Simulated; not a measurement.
## Br_O (+1) in a 54-atom cell of SrO (Fm-3m)

Aim: the structure, spin and electronic states of Br_O in SrO (Fm-3m) with charge +1. The model is a cell of 54 host atoms with 1 O taken out and 1 Br put in.

Calculated with an electronic-structure code; plane-wave PAW DFT, r2SCAN; relaxation and single points of a defect supercell at fixed charge in a uniform background.

## (1) Starting point

The cell holds 54 atoms: 27 Sr, 26 O and 1 Br. Cell: a = 10.947 Å, b = 10.947 Å, c = 10.947 Å, α = 60.0°, β = 60.0°, γ = 60.0°. It derives from SrO (space group Fm-3m). Nearest the centre at fractional (0.667, 0.667, 0.333): Br52 at 0.00 Å, Sr27 at 2.58 Å, Sr33 at 2.58 Å, Sr31 at 2.58 Å, Sr43 at 2.58 Å, Sr45 at 2.58 Å, Sr49 at 2.58 Å, O46 at 3.65 Å. The cell carries charge +1.

Structure file:

```xyz
54
Lattice="0.0000 7.7404 7.7404 7.7404 0.0000 7.7404 7.7404 7.7404 0.0000" Properties=species:S:1:pos:R:3 pbc="T T T"
Sr    2.5801    2.5801    2.5801
O     0.0000    0.0000    0.0000
Sr    5.1603    5.1603    2.5801
O     2.5801    2.5801    0.0000
Sr    7.7404    7.7404    2.5801
O     5.1603    5.1603    0.0000
Sr    5.1603    2.5801    5.1603
O     2.5801    0.0000    2.5801
Sr    7.7404    5.1603    5.1603
O     5.1603    2.5801    2.5801
Sr   10.3205    7.7404    5.1603
O     7.7404    5.1603    2.5801
Sr    7.7404    2.5801    7.7404
O     5.1603    0.0000    5.1603
Sr   10.3205    5.1603    7.7404
O     7.7404    2.5801    5.1603
Sr   12.9007    7.7404    7.7404
O    10.3205    5.1603    5.1603
Sr    2.5801    5.1603    5.1603
O     0.0000    2.5801    2.5801
Sr    5.1603    7.7404    5.1603
O     2.5801    5.1603    2.5801
Sr    7.7404   10.3205    5.1603
O     5.1603    7.7404    2.5801
Sr    5.1603    5.1603    7.7404
O     2.5801    2.5801    5.1603
Sr    7.7404    7.7404    7.7404
O     5.1603    5.1603    5.1603
Sr   10.3205   10.3205    7.7404
O     7.7404    7.7404    5.1603
Sr    7.7404    5.1603   10.3205
O     5.1603    2.5801    7.7404
Sr   10.3205    7.7404   10.3205
O     7.7404    5.1603    7.7404
Sr   12.9007   10.3205   10.3205
O    10.3205    7.7404    7.7404
Sr    2.5801    7.7404    7.7404
O     0.0000    5.1603    5.1603
Sr    5.1603   10.3205    7.7404
O     2.5801    7.7404    5.1603
Sr    7.7404   12.9007    7.7404
O     5.1603   10.3205    5.1603
Sr    5.1603    7.7404   10.3205
O     2.5801    5.1603    7.7404
Sr    7.7404   10.3205   10.3205
O     5.1603    7.7404    7.7404
Sr   10.3205   12.9007   10.3205
O     7.7404   10.3205    7.7404
Sr    7.7404    7.7404   12.9007
O     5.1603    5.1603   10.3205
Sr   10.3205   10.3205   12.9007
Br    7.7404    7.7404   10.3205
Sr   12.9007   12.9007   12.9007
O    10.3205   10.3205   10.3205
```

The host's dielectric constants go in as inputs: 3.86 for the electrons alone, 21.43 with the ions, computed on the host (DFPT, PBEsol, on the r2SCAN cell), and a cell off the functional's own equilibrium shifts the ionic part.

The cell's shortest repeat is 10.9 Å.

## (2) Relaxation, r2SCAN

Each atom starts 0.05 Å or so off its site in a random direction: a symmetric start keeps its symmetry, and would miss off-centre moves and Jahn–Teller distortions. Forces are taken at one point at (¼, ¼, ¼). The cell holds 1 electron fewer than the neutral one, with a uniform background that keeps it neutral on the whole.

File qp1.relax/input.yaml:

```yaml
crystal:
  lattice:
    - [0.0, 2.58013597, 2.58013597]
    - [2.58013597, 0.0, 2.58013597]
    - [2.58013597, 2.58013597, 0.0]
  atoms:
    - { symbol: Sr, position: [0.5, 0.5, 0.5] }
    - { symbol: O, position: [0.0, 0.0, 0.0] }
  supercell: [3, 3, 3]
  defects: [{ substitution: { at: 51, symbol: Br } }]
total_charge: 1
basis:
  ecutwfc: 500
  xc_grid: 2
hamiltonian:
  xc: r2scan
  pseudopotentials: { kind: paw, paw: { folder: soft_1 } }
kpoints:
  mp_grid: { grid: [1, 1, 1], shift: [0.25, 0.25, 0.25] }
scf:
  occupations: { method: fixed }
  max_iter: 80
output:
  forces: true
  charged_corrections: { epsilon: 3.86, static_epsilon: 21.43 }
relax:
  f_tol: 0.02
  max_steps: 80
  random_displacement: { amplitude: 0.05, seed: 1016 }
checkpoint:
  write: "../qp1.relax.run"
  compress: false
  write_wavefunctions: true
  write_every: 100000
```

Launch:

```bash
$ dft run input.yaml --threads 4 --pin off --max-ram 15073MiB --backend cpu --events-out ev --progress --plain --runs-dir out
```

Numbers of over 12 decimals in the logs are rounded to 6 here.

What it wrote:

```text
[... repeated set-up lines and file paths are left out, and long positions are rounded to six places ...]
Engine: dft, aarch64-unknown-linux-gnu
Pseudopotentials: kind: paw
Pseudopotential: Sr, paw, valence charge 10, recommended cutoff 500 eV (meta_gga), soft_1/Sr.paw
Pseudopotential: O, paw, valence charge 6, recommended cutoff 500 eV (meta_gga), soft_1/O.paw
Pseudopotential: Br, paw, valence charge 7, recommended cutoff 500 eV (meta_gga), soft_1/Br.paw
Functional definition: r2SCAN
  parameter k0 = 0.174
  parameter k1 = 0.065
  parameter a1 = 4.9479
  exchange = r2scan_x(k0 = k0, k1 = k1, a1 = a1)
  correlation = r2scan_c
Crystal: 54 atoms, lattice volume = 927.516 Å³
Basis set: ecut = 500 eV, 23505 PW (Γ), exchange–correlation on 160×160×160 points (8 copies of the dense FFT grid, shifted against one another)
Bands: 270, of which v1, the nominal top of the filled ones, is band 216 counted from 1 (215 counted from 0)
Symmetry: 1 space group operations
k-points: 1
Non-local potential: Sr, projectors of the file, l = 0: 3, l = 1: 2, l = 2: 2
Non-local potential: O, projectors of the file, l = 0: 2, l = 1: 2, l = 2: 1
Non-local potential: Br, projectors of the file, l = 0: 2, l = 1: 2, l = 2: 2
PAW form: soft (Blöchl's): semilocal exchange-correlation on the pseudo side does not see the compensation charge
PAW frozen core: Sr, regenerated for the run's functional (the file was generated under x = pbe(κ = 0.804, μ = 0.219515), c = pbe(β = 0.066725))
PAW frozen core: O, regenerated for the run's functional (the file was generated under x = pbe(κ = 0.804, μ = 0.219515), c = pbe(β = 0.066725))
PAW frozen core: Br, regenerated for the run's functional (the file was generated under x = pbe(κ = 0.804, μ = 0.219515), c = pbe(β = 0.066725))
PAW one-centre angular grid: Sr, 302 points (default); XC on 160 Gauss nodes
PAW one-centre angular grid: O, 302 points (default); XC on 160 Gauss nodes
PAW one-centre angular grid: Br, 302 points (default); XC on 160 Gauss nodes
Initial density: superposition of atomic densities (chi_scale 0.1, normalization cell, long waves kept (reshape's long-wave potential 0.07 eV rms))
Initial wavefunctions: pseudopotential atomic-orbital guess
Functional: x = r2scan, c = r2scan; τ floored in thin density (d = 2e-4 eV/Å³)
SCF iter   1: F=—  HF=-113660.593991 eV  |F-HF|=—  |Δ(HF+E_count)|=         —  Δρ=7.07e-2  dr2=3.77e1  dr2_τ=1.92e0  ethr=3.10e-3  ⟨swp⟩=13.0  Hψ=1335  notcnv=0  defer=50
preconditioner: auto → Resta (q_TF=auto, 2.402 Å⁻¹)  ε∞=3.1  [insulator: Δε(μ)=2.793 eV  Ē_g=16.193 eV  n_scr=228 (ndim 8)  ℏωp=23.7 eV  f_vac=0.000  ε∞_Penn≈3.1]
SCF iter   2: F=—  HF=-113659.731402 eV  |F-HF|=—  |Δ(HF+E_count)|=   8.63e-1  Δρ=2.89e-2  dr2=1.04e1  dr2_τ=1.15e0  ethr=3.10e-3  ⟨swp⟩=6.0  Hψ=630  notcnv=0  defer=50
SCF iter   3: F=—  HF=-113659.436717 eV  |F-HF|=—  |Δ(HF+E_count)|=   2.95e-1  Δρ=1.59e-2  dr2=2.46e0  dr2_τ=1.64e-1  ethr=2.41e-3  ⟨swp⟩=4.0  Hψ=307  notcnv=0  defer=51
SCF iter   4: F=—  HF=-113660.031964 eV  |F-HF|=—  |Δ(HF+E_count)|=   5.95e-1  Δρ=5.84e-3  dr2=3.69e-1  dr2_τ=1.90e-2  ethr=5.70e-4  ⟨swp⟩=5.0  Hψ=379  notcnv=0  defer=52
SCF iter   5: F=—  HF=-113660.067371 eV  |F-HF|=—  |Δ(HF+E_count)|=   3.54e-2  Δρ=2.17e-3  dr2=4.05e-2  dr2_τ=3.52e-3  ethr=8.53e-5  ⟨swp⟩=5.0  Hψ=398  notcnv=0  defer=52
SCF iter   6: F=—  HF=-113660.062596 eV  |F-HF|=—  |Δ(HF+E_count)|=   4.78e-3  Δρ=4.03e-4  dr2=1.54e-3  dr2_τ=1.24e-4  ethr=9.37e-6  ⟨swp⟩=4.0  Hψ=371  notcnv=0  defer=52
SCF iter   7: F=—  HF=-113660.065075 eV  |F-HF|=—  |Δ(HF+E_count)|=   2.48e-3  Δρ=1.26e-4  dr2=1.16e-4  dr2_τ=1.51e-5  ethr=3.56e-7  ⟨swp⟩=2.0  Hψ=411  notcnv=0  defer=52
SCF iter   8: F=—  HF=-113660.065088 eV  |F-HF|=—  |Δ(HF+E_count)|=   1.25e-5  Δρ=4.98e-5  dr2=2.05e-5  dr2_τ=1.76e-6  ethr=2.67e-8  ⟨swp⟩=2.0  Hψ=298  notcnv=0  defer=52
SCF iter   9: F=-113660.065083 eV  HF=-113660.065084 eV  |F-HF|=1.19e-6  |Δ(HF+E_count)|=   3.31e-6  Δρ=1.44e-5  dr2=1.85e-6  dr2_τ=2.01e-7  ethr=2.31e-9  ⟨swp⟩=5.0  Hψ=918  notcnv=0
SCF 1 converged in 9 iterations: F = -113660.065083 eV  dr2 = 1.85e-6
  greatest PAW one-centre occupation: 0.989 electrons in one spin orbital (limit 2), on the Sr atom at site 26 (counted from 0), in its partial waves of l = 0
relax step   1: F+E_penalty+E_count = -113660.06508323 eV  Δ(F+E_penalty+E_count) = +0.000e0 eV  max|allowed force component| = 6.125e0 eV/Å  Δτ_max = 0.0000 Å  (9 SCF iters, dr2 threshold 1.00e-5 eV, accepted)
[... the SCF cycles and remarks between the steps are left out from here to the last step ...]
relax step   2: F+E_penalty+E_count = -113663.60424973 eV  Δ(F+E_penalty+E_count) = -3.539e0 eV  max|allowed force component| = 1.587e0 eV/Å  Δτ_max = 0.1950 Å  (6 SCF iters, dr2 threshold 1.00e-4 eV, accepted)
relax step   3: F+E_penalty+E_count = -113664.23026338 eV  Δ(F+E_penalty+E_count) = -6.260e-1 eV  max|allowed force component| = 8.554e-2 eV/Å  Δτ_max = 0.1251 Å  (6 SCF iters, dr2 threshold 1.00e-4 eV, accepted)
relax step   4: F+E_penalty+E_count = -113664.24201180 eV  Δ(F+E_penalty+E_count) = -1.175e-2 eV  max|allowed force component| = 2.772e-2 eV/Å  Δτ_max = 0.0171 Å  (6 SCF iters, dr2 threshold 4.57e-7 eV, accepted)
SCF iter   1: F=—  HF=-113664.240231 eV  |F-HF|=—  |Δ(HF+E_count)|=         —  Δρ=8.82e-5  dr2=8.47e-5  dr2_τ=6.98e-4  ethr=9.31e-8  ⟨swp⟩=5.0  Hψ=702  notcnv=0  defer=52
SCF iter   2: F=—  HF=-113664.242154 eV  |F-HF|=—  |Δ(HF+E_count)|=   1.92e-3  Δρ=4.19e-5  dr2=1.61e-5  dr2_τ=1.43e-6  ethr=1.96e-8  ⟨swp⟩=2.0  Hψ=495  notcnv=0  defer=52
SCF iter   3: F=—  HF=-113664.242151 eV  |F-HF|=—  |Δ(HF+E_count)|=   3.26e-6  Δρ=2.04e-5  dr2=3.25e-6  dr2_τ=4.96e-7  ethr=3.74e-9  ⟨swp⟩=2.0  Hψ=410  notcnv=0  defer=52
SCF iter   4: F=—  HF=-113664.242151 eV  |F-HF|=—  |Δ(HF+E_count)|=   2.85e-7  Δρ=5.46e-6  dr2=1.97e-7  dr2_τ=1.75e-8  ethr=7.52e-10  ⟨swp⟩=2.0  Hψ=412  notcnv=0  defer=52
SCF iter   5: F=-113664.242151 eV  HF=-113664.242151 eV  |F-HF|=6.93e-9  |Δ(HF+E_count)|=   8.16e-8  Δρ=1.54e-6  dr2=1.96e-8  dr2_τ=2.65e-9  ethr=2.31e-11  ⟨swp⟩=4.0  Hψ=895  notcnv=0
SCF 5 converged in 5 iterations: F = -113664.242151 eV  dr2 = 1.96e-8
relax step   5: F+E_penalty+E_count = -113664.24215066 eV  Δ(F+E_penalty+E_count) = -1.389e-4 eV  max|allowed force component| = 2.615e-3 eV/Å  Δτ_max = 0.0018 Å  (5 SCF iters, accepted)
NSCF: frozen V_eff on 1 k-points
the band table was solved once a step of the walk had ended and its energy, with any forces and stress, was formed, with the checks that follow a solve (1431 applications of the Hamiltonian). They found nothing against the state; [...]
iter 1 solved again at ethr=4.53e-12 eV; its pass at ethr=3.10e-3 eV (dr2=1.96e-8 eV) is discarded
SCF iter   1: F=—  HF=-113664.242151 eV  |F-HF|=—  |Δ(HF+E_count)|=         —  Δρ=1.54e-6  dr2=1.95e-8  dr2_τ=2.63e-9  ethr=4.53e-12  ⟨swp⟩=3.0  Hψ=991  notcnv=0
SCF iter   2: F=-113664.242151 eV  HF=-113664.242151 eV  |F-HF|=6.11e-10  |Δ(HF+E_count)|=   2.49e-9  Δρ=6.06e-7  dr2=3.42e-9  dr2_τ=6.14e-10  ethr=4.52e-12  ⟨swp⟩=4.0  Hψ=746  notcnv=0
SCF 6 converged in 2 iterations: F = -113664.242151 eV  dr2 = 3.42e-9
NSCF: frozen V_eff on 1 k-points
the band table was solved once a step of the walk had ended and its energy, with any forces and stress, was formed, with the checks that follow a solve (965 applications of the Hamiltonian). They found nothing against the state; [...]
SCF converged after 2 iterations
Free energy (F): -113664.242151 eV
Harris-Foulkes:  -113664.242151 eV  (|F-HF|=6.11e-10)
Internal energy: -113664.242151 eV  (E = F + TS)
E sigma→0 (E₀):  -113664.242151 eV
Fermi energy:    7.674404 eV
--- Per-component energies (eV) ---
  E_band       = -1842.708138
  E_kinetic    = 10920.448557
  E_local      = -23761.723879  (includes V_loc(G=0)·N_el)
  E_nonlocal   = 7674.374714
  E_hartree    = 6348.702281
  E_xc         = -6539.321665
  E_vxc        = -7460.377376  (∫ρ·V_xc dr)
  E_paw        = -79832.374192  (= ΣΔE_a)
  E_vpaw       = -2337.749935  (= ΣTr[D̂ρ^β])
  E_aug_tail   = 0.007238  (compensation charges beyond the density's cutoff)
  E_vtau       = 424.906558  (kinetic-family band-sum trace: ∫τ·v_τ [+ j·A + Jᵃ·Aᵃ] dr)
  E_ewald      = -28469.423565
  E_core_change = -4.931640  (= ΣΔE_core)
  E_smearing   = -0.000000  (= −TS)
  E_closure    = 0.000000  (closes the sum)
  E_deformation_potential = 18.773295  (in the stress; not in F)
  Σ components = -113664.242151   (vs F -113664.242151, Δ=0.00e0)
--- Forces (eV/Å), atoms counted from 1 ---
  atom   1  Sr    -0.00007695    -0.00020533     0.00030945
  atom   2  O      0.00002060    -0.00034966    -0.00051623
  [... 24 atoms left out ...]
  atom  27  Sr     0.00012934     0.00015025    -0.00207498
  [... 3 atoms left out ...]
  atom  31  Sr     0.00010852    -0.00268352     0.00002284
  [... 1 atom left out ...]
  atom  33  Sr     0.00230303     0.00018164     0.00036764
  [... 2 atoms left out ...]
  atom  36  O     -0.00027255    -0.00013568     0.00045857
  [... 6 atoms left out ...]
  atom  43  Sr    -0.00251033    -0.00005944    -0.00011276
  [... 1 atom left out ...]
  atom  45  Sr     0.00026607     0.00239296     0.00022580
  [... 2 atoms left out ...]
  atom  48  O      0.00012851    -0.00056799     0.00045565
  atom  49  Sr     0.00035997     0.00030202     0.00281156
  [... 2 atoms left out ...]
  atom  52  Br     0.00039415    -0.00025712    -0.00040764
  [... 1 atom left out ...]
  atom  54  O     -0.00032007    -0.00048149     0.00017545
  max |Σ_I F_I| component: 6.87e-3 eV/Å
--- Charged-cell corrections in eV (Makov–Payne, q = +1.000 e, ε = 21.430) ---
  F (periodic)     = -113664.242151  (uncorrected; the corrections below are reported, never added to it)
  E_corr1          = +0.099502  (monopole, q²α_M/2εL)
  F Makov-Payne    = -113664.142649  (F + E_corr1; no measured alignment; for a localised charge, not one spread in a band: unchecked)
  no potential alignment in this run, which stands beside a crystal: run the host's input off dft write-host-input, and read the two finished runs by dft place-levels (neither reads a slab, a wire or a sheet, whose cell leaves a vacuum)
--- Band table (eV) ---
  k-point 0: bands = ["-25.6974", "-25.6655", "-25.6573", "-25.6573", [... 262 left out ...] "15.7444", "15.7445", "15.7619", "15.8972"]
--- Relaxed structure (5 steps of the walk, 5 accepted, 0 SCFs on fresh bases) ---
  F+E_penalty+E_count = -113664.24215066 eV   max|allowed force component| = 2.615e-3 eV/Å
  atoms:
    - { symbol: Sr, position: [0.165761, 0.167370, 0.167812] }
    - { symbol: O, position: [0.002245, 0.003831, -0.002866] }
    [... 24 atoms left out ...]
    - { symbol: Sr, position: [0.482660, 0.484253, 0.516706] }
    [... 3 atoms left out ...]
    - { symbol: Sr, position: [0.482654, 0.850513, 0.150449] }
    [... 1 atom left out ...]
    - { symbol: Sr, position: [0.482606, 0.850486, 0.516692] }
    [... 2 atoms left out ...]
    - { symbol: O, position: [0.332503, 0.667368, 0.666854] }
    [... 6 atoms left out ...]
    - { symbol: Sr, position: [0.848915, 0.484253, 0.150456] }
    [... 1 atom left out ...]
    - { symbol: Sr, position: [0.848886, 0.484207, 0.516685] }
    [... 2 atoms left out ...]
    - { symbol: O, position: [0.665783, 0.334086, 0.666825] }
    - { symbol: Sr, position: [0.848886, 0.850484, 0.150409] }
    [... 2 atoms left out ...]
    - { symbol: Br, position: [0.665776, 0.667365, 0.333570] }
    [... 1 atom left out ...]
    - { symbol: O, position: [0.665725, 0.667346, 0.666825] }
```

Elapsed: 99 s, on 4 threads of Arm Neoverse V2, shared host; peak memory 2.2 GiB.

Relaxation path:

```
step  energy less that of the first step (eV)  largest force component (eV/Å)
   1                                   0.0000                          6.1248
   2                                  -3.5392                          1.5869
   3                                  -4.1652                          0.0855
   4                                  -4.1769                          0.0277
   5                                  -4.1771                          0.0026
```

The atoms that moved most (Å, from the sites as typed, ahead of the random displacement, the mean shift of all atoms taken out):

```
atom      dx      dy      dz  length
Sr33   0.255   0.000   0.000   0.255
Sr49   0.000   0.000   0.255   0.255
Sr31   0.000  -0.255   0.000   0.255
Sr45   0.000   0.255   0.000   0.255
Sr43  -0.255   0.000   0.000   0.255
Sr27   0.000   0.000  -0.255   0.255
 O24   0.049   0.000   0.000   0.049
  O2   0.000   0.000   0.049   0.049
```

The largest force component ends at 0.0026 eV/Å, within the tolerance of 0.02 eV/Å. The energy fell by 4.18 eV, counted from the randomly displaced start.

Neighbours of Br52 at the end:

```
atom  distance (Å)
Sr45         2.835
Sr43         2.835
Sr27         2.835
Sr49         2.835
Sr31         2.835
Sr33         2.835
 O46         3.648
 O16         3.648
 O50         3.648
 O54         3.648
 O34         3.648
 O40         3.648
 O10         3.648
 O48         3.648
 O14         3.648
 O36         3.648
```

(Part 1 of 2 ends here.)

[Logs are printed without paths, hosts, clocks, repeated set-up lines and the standing remarks that a program may print on its own settings, such as how far it seeks lower states.]

[Hosts, paths, dates, database ids (printed as entryN), source tags and the programs' standing remarks are cut or masked in the printed files.]

[A defect's name tells the site on which it was built; relaxed atoms can leave that site.]

[For some hosts the program warned that the k-mesh of the response run may be too coarse for force constants and the static dielectric constant; such warnings are not shown here.]
